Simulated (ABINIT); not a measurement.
# CdF2 (Fm-3m): G0W0 with and without spin-orbit coupling, part 2 of 2

Wanted: the effect of spin-orbit coupling on the quasiparticle gap of CdF2 (Fm-3m).

ABINIT 10.8.3; PBE and many-body steps on it, plane waves. Known limits of the many-body steps: not at the basis limit; screening head approximate; d shell near the gap, gap tends to lie low; no spin-orbit coupling in some runs; coarse k mesh.

So far. Step 4 (Scalar-relativistic): The gap on the mesh goes from 3.12 eV to 5.21 eV, a correction of +2.09 eV. Step 5 (Empty states on the mesh, 4×4×4 mesh, 114 bands): On this mesh the gap is 3.120 eV.

## 7. With spin-orbit coupling

This step: G0W0 on PBE with spin-orbit coupling, plane waves, norm-conserving pseudopotentials.

File run.abi:

```
acell 3*1.0 Angstrom
rprim 
  0.000000000000 2.694000000000 2.694000000000
  2.694000000000 -0.000000000000 2.694000000000
  2.694000000000 2.694000000000 -0.000000000000
ntypat 2
znucl 48 9
natom 3
typat 1 2 2
xred 
  0.000000000000 0.000000000000 0.000000000000
  0.250000000000 0.250000000000 0.250000000000
  0.750000000000 0.750000000000 0.750000000000
pp_dirpath "pseudos"
pseudos "Cd.upf, F.upf"
ecut 47
nspinor 2
ngkpt 4 4 4
nshiftk 1
shiftk 0 0 0
kptopt 1
chksymbreak 0
istwfk *1
occopt 1
irdwfk 1
optdriver 4
nband 104
gwcalctyp 0
ecutsigx 47
symsigma 0
nkptgw 2
kptgw 
  -0.2500000000 0.5000000000 0.2500000000
  0.0000000000 0.0000000000 0.0000000000
bdgw 
  31 38
  29 38
ecuteps 4.4
irdscr 1
ppmodel 1
indata_prefix "in"
outdata_prefix "out"
tmpdata_prefix "tmp"
```

Command:

```sh
> OMP_NUM_THREADS=1 mpirun -n 8 abinit run.abi > log
```

Numbers of over 12 decimals in the logs are rounded to 6 here.

Log:

```text
.Version 10.8.3 of ABINIT. v10.8.2 released Aug 2026.

 Symmetries : space group Fm -3 m (#225); Bravais cF (face-center cubic)
[... echo of the input left out ...]
== DATASET  1 ==================================================================
-   mpi_nproc: 8, omp_nthreads: 1 (-1 if OMP is not activated)

--- !DatasetInfo
iteration_state: {dtset: 1, }
dimensions: {natom: 3, nkpt: 8, mband: 104, nsppol: 1, nspinor: 2, nspden: 1, mpw: 4092, }
cutoff_energies: {ecut:  47.0, pawecutdg:  -1.0, }
electrons: {nelect:   3.40000000E+01, charge:   0.00000000E+00, occopt:   1.00000000E+00, tsmear:   1.00000000E-02, }

 SIGMA: Calculation of the GW corrections

 Based on a program developped by R.W. Godby, V. Olevano, G. Onida, and L. Reining.
 Incorporated in ABINIT by V. Olevano, G.-M. Rignanese, and M. Torrent.
.Using double precision arithmetic ; gwpc =  8

[... cell and pseudopotentials left out ...]
--------------------------------------------------------------------------------

 ==== K-mesh for the wavefunctions ====
 Number of points in the irreducible wedge :     8
[... list of points left out ...]
 Together with 48 symmetry operations and time-reversal symmetry
 yields    64 points in the full Brillouin Zone.

 ==== Q-mesh for screening function ====
 Number of points in the irreducible wedge :     8
[... list of points left out ...]
 Together with 48 symmetry operations and time-reversal symmetry
 yields    64 points in the full Brillouin Zone.

 vcoul_init : cutoff-mode = AUXILIARY_FUNCTION
 q-points for optical limit:   1
     1)      0.000010    0.000020    0.000030
 setmesh: FFT mesh size selected  =    45x   45x   45
          total number of points  =        91125

 Number of electrons calculated from density =   34.0000; Expected =   34.0000
[...]
number of omega for Sigma on real axis              0
 max omega for Sigma on real axis  [eV]           0.00
 zcut for avoiding poles [eV]                     0.10

 EPSILON^-1 parameters (SCR file):
 dimension of the eps^-1 matrix on file            113
 dimension of the eps^-1 matrix used               113
 number of plane-waves for wavefunctions          4015
 number of bands                                   104
 number of q-points in IBZ                           8
 number of frequencies                               2
 number of real frequencies                          1
 number of imag frequencies                          1

 matrix elements of self-energy operator (all in [eV])

 Perturbative Calculation

--- !SelfEnergy_ee
iteration_state: {dtset: 1, }
kpoint     : [  -0.250,    0.500,    0.250, ]
spin       : 1
KS_gap     :    8.100
QP_gap     :   11.377
Delta_QP_KS:    3.278
data: !SigmaeeData |
     Band     E0 <VxcDFT>   SigX SigC(E0)      Z dSigC/dE  Sig(E)    E-E0       E
       31   2.539 -23.136 -30.559   6.065   0.789  -0.267 -24.208  -1.072   1.467
       32   2.539 -23.136 -30.559   6.065   0.789  -0.267 -24.208  -1.072   1.467
       33   3.144 -24.400 -31.579   5.892   0.800  -0.251 -25.429  -1.029   2.115
[...]
--- !SelfEnergy_ee
iteration_state: {dtset: 1, }
kpoint     : [   0.000,    0.000,    0.000, ]
spin       : 1
KS_gap     :    3.535
QP_gap     :    5.883
Delta_QP_KS:    2.348
data: !SigmaeeData |
     Band     E0 <VxcDFT>   SigX SigC(E0)      Z dSigC/dE  Sig(E)    E-E0       E
[...]
37  15.473 -10.378  -4.774  -3.911   0.874  -0.144  -8.899   1.480  16.953
       38  15.473 -10.378  -4.774  -3.911   0.874  -0.144  -8.899   1.480  16.953

== END DATASET(S) ==============================================================
================================================================================

 -outvars: echo values of variables after computation  --------
           etotal      0.0000000000E+00
            nband         104
             nkpt           8
          spgroup         225
 [... the other variables as echoed above ...]

 Calculation completed.
```

Elapsed: 3.3 min, on 8 MPI ranks of Arm Neoverse N1, shared host; peak memory 2.6 GiB; 26 min of CPU time.

Numbers from this step:

```
G0W0 gap on the points computed              : 5.204 eV
starting gap on the mesh                     : 3.120 eV
k of the valence top                         : -0.25, 0.5, 0.25
k of the conduction bottom                   : 0, 0, 0
Z at the valence top                         : 0.8
Z at the conduction bottom                   : 0.872
least direct G0W0 gap on the computed points : 5.882 eV
```

Against G0W0 in ABINIT (4×4×4 mesh, 52 bands, screening to 119.7 eV, Godby-Needs plasmon pole), the gap moves by −0.006 eV.

## 8. Side by side

Times are wall times on 8 MPI ranks of Arm Neoverse N1, shared host, good to a factor of about two. A run's time includes the screening step that it read.

| run | mesh | bands | screening cutoff (eV) | DFT gap (eV) | gap on the mesh (eV) | direct (eV) | ε∞ used | time |
| --- | --- | --- | --- | --- | --- | --- | --- | --- |
| scalar-relativistic | 4×4×4 | 52 | 119.7 | 3.124 | 5.210 | 5.960 | 3.60 | 30 s |
| with spin-orbit coupling | 4×4×4 | 104 | 119.7 | 3.120 | 5.204 | 5.882 | 3.60 | 7.5 min |

## 9. Results

| Item | Value |
| --- | --- |
| scalar-relativistic | 5.210 eV |
| with spin-orbit coupling | 5.204 eV |
| known limits | not at the basis limit; screening head approximate; d shell near the gap, gap tends to lie low; no spin-orbit coupling in some runs; coarse k mesh |

In words: With spin-orbit coupling: −0.006 eV against scalar-relativistic. Bands and cutoff are finite, so the gap is not at the basis limit. The miss can reach some tenths of an eV and take either sign; the mesh is an error of its own. In the G0W0 runs levels were corrected at 2 k points alone, so a gap called «on the mesh» is the least over those, and an edge elsewhere would be missed. The 4×4×4 mesh is coarse for this cell, which bears on the long-range parts of exchange and screening. The long-wavelength limit of the screening leaves out the non-local commutator, which shifts ε∞. A d shell, filled or nearly so, lies near the gap. One-shot GW converges very slowly in bands there, not always from below, and on a semilocal start the gap tends to come out low; starts rich in exact exchange can overshoot instead.

[Paths, hosts, dates, memory and timing lines, banners, echoed tables and standing remarks are left out of the program output.]

[Logs are printed without paths, hosts, clocks, repeated set-up lines and the standing remarks that a program may print on its own settings, such as how far it seeks lower states.]

[Runs of the session that timed out or met a known fault of the program may be left out.]

[Hosts, paths, dates, database ids (printed as entryN), source tags and the programs' standing remarks are cut or masked in the printed files.]

[G0W0 gaps are taken among the corrected bands and points alone; a level outside them can change the order at an edge.]

[Where the unnamed code stands beside ABINIT at settings called matched, ABINIT's density can come from a denser mesh and the files from another edition; pairs whose starting gaps differed by over 0.03 eV were left out, so agreement reads better than it is.]
